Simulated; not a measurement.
# Ca (Fm-3m): phonon-mediated transition temperature

What Tc do the phonons of Ca (Fm-3m) give, and how does it depend on μ*? The cell shown first is a relaxed one, from steps not shown here.

Calculated with an electronic-structure code; DFT r2SCAN, scalar-relativistic, plane waves, PAW, in the first sound run; inputs show where later runs differ.

## (1) The cell after earlier relaxation steps

It takes space group Fm-3m (No. 225, cubic). Conventional cell: a = 5.564 Å, b = 5.564 Å, c = 5.564 Å, α = 90.00°, β = 90.00°, γ = 90.00°. Nearest to Ca lie 12 Ca at 3.93 Å.

## (2) Coupling and resistivity: r2SCAN at its own relaxed cell

The run that gives the couplings also evaluates McMillan's and Allen and Dynes's formulas and, where asked, the Eliashberg equations, over a range of μ*.

Contents of input.yaml:

```yaml
crystal:
  lattice:
    - [0.0, 2.7818451551, 2.7818451551]
    - [2.7818451551, 0.0, 2.7818451551]
    - [2.7818451551, 2.7818451551, 0.0]
  atoms:
    - { symbol: Ca, position: [0.0, 0.0, 0.0] }
kpoints:
  mp_grid: { grid: [9, 9, 9] }
hamiltonian:
  xc: r2scan
scf:
  occupations: { method: methfessel_paxton, width: 0.2 }
output:
  eigenvalues: true
phonons:
  method: dfpt
  qmesh: [3, 3, 3]
  temperatures: { t_max: 1000, t_step: 50 }
  qpath:
    path:
      - [[0.0, 0.0, 0.0], [0.5, 0.0, 0.5], [0.625, 0.25, 0.625]]
      - [[0.375, 0.375, 0.75], [0.0, 0.0, 0.0], [0.5, 0.5, 0.5], [0.5, 0.25, 0.75], [0.5, 0.0, 0.5]]
    npoints: 10
  electrical_resistivity:
    mesh: [12, 12, 12]
    temperatures: [20.0, 50.0, 80.0, 100.0, 150.0, 200.0, 273.0, 300.0, 400.0, 500.0, 600.0, 800.0]
  superconductivity: { mesh: [12, 12, 12] }
```

Started as:

```console
> dft run input.yaml --threads 4 --pin off --max-ram 12288MiB --backend cpu --events-out ev --progress --plain --runs-dir out
```

Numbers of over 12 decimals in the logs are rounded to 6 here.

The log of the run:

```text
Engine: dft, x86_64-unknown-linux-gnu
Pseudopotentials: kind: paw
Pseudopotential: Ca, paw, valence charge 10, recommended cutoff 500 eV (meta_gga), Ca.paw
Functional definition: r2SCAN
  parameter k0 = 0.174
  parameter k1 = 0.065
  parameter a1 = 4.9479
  exchange = r2scan_x(k0 = k0, k1 = k1, a1 = a1)
  correlation = r2scan_c
Crystal: 1 atoms, lattice volume = 43.056 Å³
Basis set: ecut = 500 eV, 1067 PW (Γ), exchange–correlation on 150×150×150 points (125 copies of the dense FFT grid, shifted against one another)
Bands: 9, of which v1, the nominal top of the filled ones, is band 5 counted from 1 (4 counted from 0)
Symmetry: 48 space group operations
k-points: 75 of 729 (irreducible under 8 space group operations, time reversal used)
Non-local potential: Ca, projectors of the file, l = 0: 3, l = 1: 2, l = 2: 2
PAW form: soft (Blöchl's): semilocal exchange-correlation on the pseudo side does not see the compensation charge
PAW frozen core: Ca, regenerated for the run's functional (the file was generated under x = pbe(κ = 0.804, μ = 0.219515), c = pbe(β = 0.066725))
PAW one-centre angular grid: Ca, 302 points (default); XC on 160 Gauss nodes
Initial density: superposition of atomic densities (neutral atoms: chi_scale 0, normalization atom), corrected by the library's trained network
Initial wavefunctions: pseudopotential atomic-orbital guess
Functional: x = r2scan, c = r2scan; τ floored in thin density (d = 2e-4 eV/Å³)
SCF iter   1: F=—  HF=-1821.656117 eV  |F-HF|=—  |Δ(HF+E_count)|=         —  Δρ=4.47e-3  dr2=9.18e-3  dr2_τ=1.10e-3  ethr=1.77e-3  ⟨swp⟩=5.1  Hψ=5191  notcnv=0
preconditioner: auto → none  [metal: Δε(μ)=0.065 eV  Ē_g=3.967 eV  σ=0.200 eV  W_gap=0.27  n_scr=8 (ndim 8)  ℏωp=8.0 eV  f_vac=0.000  D(μ)=1.17/eV (n_scr^D=8)  sad-step TF]
SCF iter   2: F=—  HF=-1821.673199 eV  |F-HF|=—  |Δ(HF+E_count)|=   1.71e-2  S|Δr|=    0.00e0  Δρ=2.40e-3  dr2=3.33e-3  dr2_τ=6.24e-5  ethr=9.18e-5  ⟨swp⟩=3.0  Hψ=1789  notcnv=0
SCF iter   3: F=—  HF=-1821.672812 eV  |F-HF|=—  |Δ(HF+E_count)|=   3.87e-4  S|Δr|=    0.00e0  Δρ=2.64e-4  dr2=4.00e-5  dr2_τ=8.89e-6  ethr=3.33e-5  ⟨swp⟩=2.5  Hψ=1021  notcnv=0
SCF iter   4: F=—  HF=-1821.672852 eV  |F-HF|=—  |Δ(HF+E_count)|=   3.97e-5  S|Δr|=    0.00e0  Δρ=6.86e-5  dr2=2.13e-6  dr2_τ=2.63e-7  ethr=4.00e-7  ⟨swp⟩=2.0  Hψ=1013  notcnv=0
SCF iter   5: F=—  HF=-1821.672851 eV  |F-HF|=—  |Δ(HF+E_count)|=   5.07e-7  S|Δr|=    0.00e0  Δρ=2.33e-5  dr2=1.76e-7  dr2_τ=2.30e-8  ethr=2.13e-8  ⟨swp⟩=2.9  Hψ=1022  notcnv=0
SCF iter   6: F=—  HF=-1821.672852 eV  |F-HF|=—  |Δ(HF+E_count)|=   1.26e-7  S|Δr|=    0.00e0  Δρ=2.38e-6  dr2=2.61e-9  dr2_τ=1.72e-10  ethr=1.76e-9  ⟨swp⟩=3.0  Hψ=1075  notcnv=0
SCF iter   7: F=—  HF=-1821.672852 eV  |F-HF|=—  |Δ(HF+E_count)|=  4.07e-10  S|Δr|=    0.00e0  Δρ=2.64e-7  dr2=2.47e-11  dr2_τ=2.14e-12  ethr=2.61e-11  ⟨swp⟩=2.0  Hψ=755  notcnv=0
SCF iter   8: F=-1821.672852 eV  HF=-1821.672852 eV  |F-HF|=2.05e-12  |Δ(HF+E_count)|=  7.44e-11  S|Δr|=    0.00e0  Δρ=3.60e-8  dr2=2.46e-13  dr2_τ=2.19e-13  ethr=1.00e-12  ⟨swp⟩=5.5  Hψ=2491  notcnv=0
SCF 1 converged in 8 iterations: F = -1821.672852 eV  dr2 = 2.46e-13
  greatest PAW one-centre occupation: 0.995 electrons in one spin orbital (limit 2), on the Ca atom at site 0 (counted from 0), in its partial waves of l = 0
DFPT response loops at Γ: preconditioner auto → Kerker (q_TF=auto, 2.139 Å⁻¹) (partly filled bands, converged f_vac=0.000); β = 1.00, the filter's whole step (`scf.mixing.beta` (0.50) is not read by the response loops under this deck's `scf.mixing.preconditioner`; to damp them name `kerker` or `kerker_dos`, under which they read `scf.mixing.beta`, and type it under 1.00, their step now; both keys bind the ground state too); Broyden in place of MSR1
NSCF: frozen V_eff on 35 k-points
NSCF: frozen V_eff on 810 k-points
DFPT response loops at q = (0, 0, 0.333333) (fractional): mixed as the last ones told, above
NSCF: frozen V_eff on 450 k-points
DFPT response loops at q = (0, 0.333333, 0.333333) (fractional): mixed as the last ones told, above
NSCF: frozen V_eff on 810 k-points
DFPT response loops at q = (0, 0.333333, -0.333333) (fractional): mixed as the last ones told, above
k-points: 35 of 729
SCF iter   1: F=—  HF=-1821.656130 eV  |F-HF|=—  |Δ(HF+E_count)|=         —  Δρ=4.47e-3  dr2=9.17e-3  dr2_τ=1.10e-3  ethr=1.77e-3  ⟨swp⟩=5.1  Hψ=2416  notcnv=0
SCF iter   2: F=—  HF=-1821.673202 eV  |F-HF|=—  |Δ(HF+E_count)|=   1.71e-2  S|Δr|=    0.00e0  Δρ=2.40e-3  dr2=3.33e-3  dr2_τ=6.24e-5  ethr=9.17e-5  ⟨swp⟩=3.0  Hψ=829  notcnv=0
SCF iter   3: F=—  HF=-1821.672813 eV  |F-HF|=—  |Δ(HF+E_count)|=   3.89e-4  S|Δr|=    0.00e0  Δρ=2.64e-4  dr2=3.95e-5  dr2_τ=8.94e-6  ethr=3.33e-5  ⟨swp⟩=2.5  Hψ=470  notcnv=0
SCF iter   4: F=—  HF=-1821.672853 eV  |F-HF|=—  |Δ(HF+E_count)|=   4.04e-5  S|Δr|=    0.00e0  Δρ=6.79e-5  dr2=2.08e-6  dr2_τ=2.59e-7  ethr=3.95e-7  ⟨swp⟩=2.0  Hψ=471  notcnv=0
SCF iter   5: F=—  HF=-1821.672851 eV  |F-HF|=—  |Δ(HF+E_count)|=   2.38e-6  S|Δr|=    0.00e0  Δρ=2.33e-5  dr2=1.73e-7  dr2_τ=2.31e-8  ethr=2.08e-8  ⟨swp⟩=3.0  Hψ=480  notcnv=0
SCF iter   6: F=—  HF=-1821.672852 eV  |F-HF|=—  |Δ(HF+E_count)|=   7.16e-7  S|Δr|=    0.00e0  Δρ=2.29e-6  dr2=2.42e-9  dr2_τ=1.58e-10  ethr=1.73e-9  ⟨swp⟩=3.0  Hψ=501  notcnv=0
SCF iter   7: F=—  HF=-1821.672852 eV  |F-HF|=—  |Δ(HF+E_count)|=  3.57e-10  S|Δr|=    0.00e0  Δρ=2.72e-7  dr2=2.44e-11  dr2_τ=2.49e-12  ethr=2.42e-11  ⟨swp⟩=2.0  Hψ=353  notcnv=0
SCF iter   8: F=-1821.672852 eV  HF=-1821.672852 eV  |F-HF|=2.05e-12  |Δ(HF+E_count)|=  8.39e-11  S|Δr|=    0.00e0  Δρ=3.78e-8  dr2=2.63e-13  dr2_τ=2.19e-13  ethr=1.00e-12  ⟨swp⟩=2.1  Hψ=636  notcnv=0
SCF 2 converged in 8 iterations: F = -1821.672852 eV  dr2 = 2.63e-13
NSCF: frozen V_eff on 35 k-points
NSCF: frozen V_eff on 35 k-points
[...]
SCF converged after 8 iterations
Stability not checked: this state was not tested for a lower state beside it, because cold or Methfessel-Paxton smearing, or corrected tetrahedra, fill the levels in a way that the test cannot read (fill_not_monotonic; see scf.lower_state_search)
Free energy (F): -1821.672852 eV
Harris-Foulkes:  -1821.672852 eV  (|F-HF|=2.05e-12)
Internal energy: -1821.672436 eV  (E = F + TS)
E sigma→0 (E₀):  -1821.672748 eV
Entropy (-TS):   -0.000415 eV (-0.415 meV/atom)
Fermi energy:    4.830554 eV
Step filling:    the computed levels leave a gap of 0.0686 eV = 0.3 smearing widths at the electron count; against every level under it full and every level over it empty, smearing changes F+E_penalty+E_count by +0.034 meV and its σ→0 estimate by +0.138 meV
--- Per-component energies (eV) ---
[...]
800.00      1.4920e1              no      1.4920e1      1.4920e1      1.4920e1        1.6020e1          1.6673e1
  mean free path at 20 K (of a tensor a third of its trace): 5604 nm by what each carries, 4443 by the Fermi surface alone
  Hall coefficient in a weak field at 20 K (a third of the trace): -1.905e-10 m³/C (how far it moves between the two finest meshes is not known); by each state's relaxation time: -2.254e-10 m³/C; by a constant relaxation time: -3.342e-10 m³/C
  mean free path at 50 K (of a tensor a third of its trace): 373 nm by what each carries, 309 by the Fermi surface alone
  Hall coefficient in a weak field at 50 K (a third of the trace): -2.966e-10 m³/C (how far it moves between the two finest meshes is not known); by each state's relaxation time: -3.400e-10 m³/C; by a constant relaxation time: -3.305e-10 m³/C
  mean free path at 80 K (of a tensor a third of its trace): 141 nm by what each carries, 123 by the Fermi surface alone
  Hall coefficient in a weak field at 80 K (a third of the trace): -3.275e-10 m³/C (how far it moves between the two finest meshes is not known); by each state's relaxation time: -3.750e-10 m³/C; by a constant relaxation time: -3.289e-10 m³/C
  mean free path at 100 K (of a tensor a third of its trace): 98.4 nm by what each carries, 86.9 by the Fermi surface alone
  Hall coefficient in a weak field at 100 K (a third of the trace): -3.348e-10 m³/C (how far it moves between the two finest meshes is not known); by each state's relaxation time: -3.814e-10 m³/C; by a constant relaxation time: -3.285e-10 m³/C
  mean free path at 150 K (of a tensor a third of its trace): 57.0 nm by what each carries, 50.9 by the Fermi surface alone
  Hall coefficient in a weak field at 150 K (a third of the trace): -3.426e-10 m³/C (how far it moves between the two finest meshes is not known); by each state's relaxation time: -3.871e-10 m³/C; by a constant relaxation time: -3.284e-10 m³/C
  mean free path at 200 K (of a tensor a third of its trace): 40.7 nm by what each carries, 36.4 by the Fermi surface alone
  Hall coefficient in a weak field at 200 K (a third of the trace): -3.450e-10 m³/C (how far it moves between the two finest meshes is not known); by each state's relaxation time: -3.883e-10 m³/C; by a constant relaxation time: -3.280e-10 m³/C
  mean free path at 273 K (of a tensor a third of its trace): 29.1 nm by what each carries, 25.9 by the Fermi surface alone
  Hall coefficient in a weak field at 273 K (a third of the trace): -3.410e-10 m³/C (how far it moves between the two finest meshes is not known); by each state's relaxation time: -3.828e-10 m³/C; by a constant relaxation time: -3.246e-10 m³/C
  mean free path at 300 K (of a tensor a third of its trace): 26.4 nm by what each carries, 23.5 by the Fermi surface alone
  Hall coefficient in a weak field at 300 K (a third of the trace): -3.375e-10 m³/C (how far it moves between the two finest meshes is not known); by each state's relaxation time: -3.787e-10 m³/C; by a constant relaxation time: -3.225e-10 m³/C
  mean free path at 400 K (of a tensor a third of its trace): 19.9 nm by what each carries, 17.5 by the Fermi surface alone
  Hall coefficient in a weak field at 400 K (a third of the trace): -3.187e-10 m³/C (how far it moves between the two finest meshes is not known); by each state's relaxation time: -3.581e-10 m³/C; by a constant relaxation time: -3.122e-10 m³/C
  mean free path at 500 K (of a tensor a third of its trace): 16.2 nm by what each carries, 14.0 by the Fermi surface alone
  Hall coefficient in a weak field at 500 K (a third of the trace): -2.963e-10 m³/C (how far it moves between the two finest meshes is not known); by each state's relaxation time: -3.342e-10 m³/C; by a constant relaxation time: -3.007e-10 m³/C
  mean free path at 600 K (of a tensor a third of its trace): 13.8 nm by what each carries, 11.8 by the Fermi surface alone
  Hall coefficient in a weak field at 600 K (a third of the trace): -2.750e-10 m³/C (how far it moves between the two finest meshes is not known); by each state's relaxation time: -3.118e-10 m³/C; by a constant relaxation time: -2.900e-10 m³/C
  mean free path at 800 K (of a tensor a third of its trace): 10.9 nm by what each carries, 9.00 by the Fermi surface alone
  Hall coefficient in a weak field at 800 K (a third of the trace): -2.409e-10 m³/C (how far it moves between the two finest meshes is not known); by each state's relaxation time: -2.754e-10 m³/C; by a constant relaxation time: -2.729e-10 m³/C
  the resistivity times a path that all electrons share, by the Fermi surface of the deck's mesh alone (a third of the trace): 1.343e-15 Ω·m²
  not converged in the mesh (λ; λ_tr; the resistivity at 20 K by 28.39 %; the resistivity at 50 K by 59.89 %; the resistivity at 80 K by 66.08 %; the resistivity at 100 K by 67.26 %; the resistivity at 150 K by 67.13 %; the resistivity at 200 K by 65.77 %; the resistivity at 273 K by 63.58 %; the resistivity at 300 K by 62.81 %; the resistivity at 400 K by 60.19 %; the resistivity at 500 K by 57.82 %; the resistivity [...]
  vibrations of 27 cells: unjudged by the run; compare a larger repeat
  the changes of the potential over all sites missed a rigid shift's by 0.00 % (the site terms' by 0.00 %, the kinetic term's by 0.01 %)
  at the force constants' own smearing the fine mesh and the k-points of their solves give squared frequencies that differ by 2.8 % of the larger at the most, at (0, 0.3333, 0.3333)
--- Superconductivity: potentials and phonons of a 3×3×3 supercell ---
           mesh         λ    ħω_log (meV)  μ* declared at (meV)
       12×12×12    0.1207          12.843               14.876
          6×6×6    0.1278          13.624               15.115
          3×3×3    0.1201          14.656               15.628
  λ by the species' shares of the modes' patterns: Ca 0.1207
  with the Fermi level up to 21.1 meV (the hardest mode) off, states and modes as they are: density of states 0.5819 to 0.5905 /eV of one spin and cell, λ 0.1203 to 0.1223
  transition temperature on the deck's mesh (K), isotropic and anisotropic, restricted to the Fermi surface (FSR) and over the full bandwidth (FBW), and the last with the density of states resolved in a narrower window:
        μ*   McMillan   Allen–Dynes      iso. FSR      iso. FBW    aniso. FSR    aniso. FBW  narrow window
      0.08      0.000         0.000    none_found    none_found    none_found    none_found     none_found
      0.10      0.000         0.000    none_found    none_found    none_found    none_found     none_found
      0.12          -             -    none_found    none_found    none_found    none_found     none_found
      0.13          -             -    none_found    none_found    none_found    none_found     none_found
      0.14          -             -    none_found    none_found    none_found    none_found     none_found
      0.16          -             -    none_found    none_found    none_found    none_found     none_found
      0.20          -             -    none_found    none_found    none_found    none_found     none_found
  none_found: no transition down to 0.1 K
  isotope coefficients −∂ln Tc/∂ln M under μ* = 0.13, the force constants as they are, of the isotropic transitions restricted to the Fermi surface and over the full bandwidth: Ca - and -
  not converged in the mesh (λ): between neighbouring meshes, the two finest first, λ moves by 5.85 % and 5.99 % and the anisotropic transition temperature over the full bandwidth at μ* = 0.13 by nothing (neither mesh has one) and nothing (neither mesh has one); converged means that the two finest part by at most 2.00 % and 5.00 %
  vibrations of 27 cells: unjudged by the run; compare a larger repeat
  the changes of the potential over all sites missed a rigid shift's by 0.00 % (the site terms' by 0.00 %, the kinetic term's by 0.01 %)
  at the force constants' own smearing the fine mesh and the k-points of their solves give squared frequencies that differ by 2.8 % of the larger at the most, at (0, 0.3333, 0.3333)
```

Wall time 5.3 min (4 threads of Intel Xeon at 2.10GHz (Emerald Rapids), shared host); peak memory 4.1 GiB; 14 min of CPU time.

Numbers from this step:

```yaml
volume_per_atom: 43.06 Å³
metallic_on_mesh: yes
gap_on_the_k_mesh: 0 eV
zero_point_energy: 0.02142 eV/cell
share_of_imaginary_modes_in_the_plain_interpolation_between_solved_wavevectors: 0
highest_frequency_solved_or_plainly_interpolated: 176.8 cm⁻¹
debye_temperature_second_moment: 222 K
resistivity_at_300_k: 5.724 μΩ cm
coupling_constant_lambda: 0.1207
density_of_states_at_the_fermi_level: 0.585 states/eV a spin and cell
log_mean_phonon_energy_omega_log: 12.84 meV
transport_coupling_constant_lambda_tr: 0.1085, 0.1085, 0.1085 (xx, yy, zz)
drude_plasma_energy: 4.656, 4.656, 4.656 eV (xx, yy, zz)
resistivity_times_mean_free_path: 13.43, 13.43, 13.43 × 10⁻¹⁶ Ω m² (xx, yy, zz)
second_moment_phonon_energy_omega: 14.88 meV
coupling_lambda_by_branch: 0.0329, 0.0208, 0.067 (branches by rank of frequency)
```

An empty cell: under 1 mK by a formula, or no transition down to the floor of the Eliashberg search. Transition temperatures:

| μ* | McMillan Tc (K) | Allen–Dynes Tc (K) |
| --- | --- | --- |
| 0.08 | - | - |
| 0.1 | - | - |
| 0.12 | - | - |
| 0.13 | - | - |
| 0.14 | - | - |
| 0.16 | - | - |
| 0.2 | - | - |

(Continued in part 2 of 2.)

[Logs are printed without paths, hosts, clocks, repeated set-up lines and the standing remarks that a program may print on its own settings, such as how far it seeks lower states.]

[Hosts, paths, dates, database ids (printed as entryN), source tags and the programs' standing remarks are cut or masked in the printed files.]
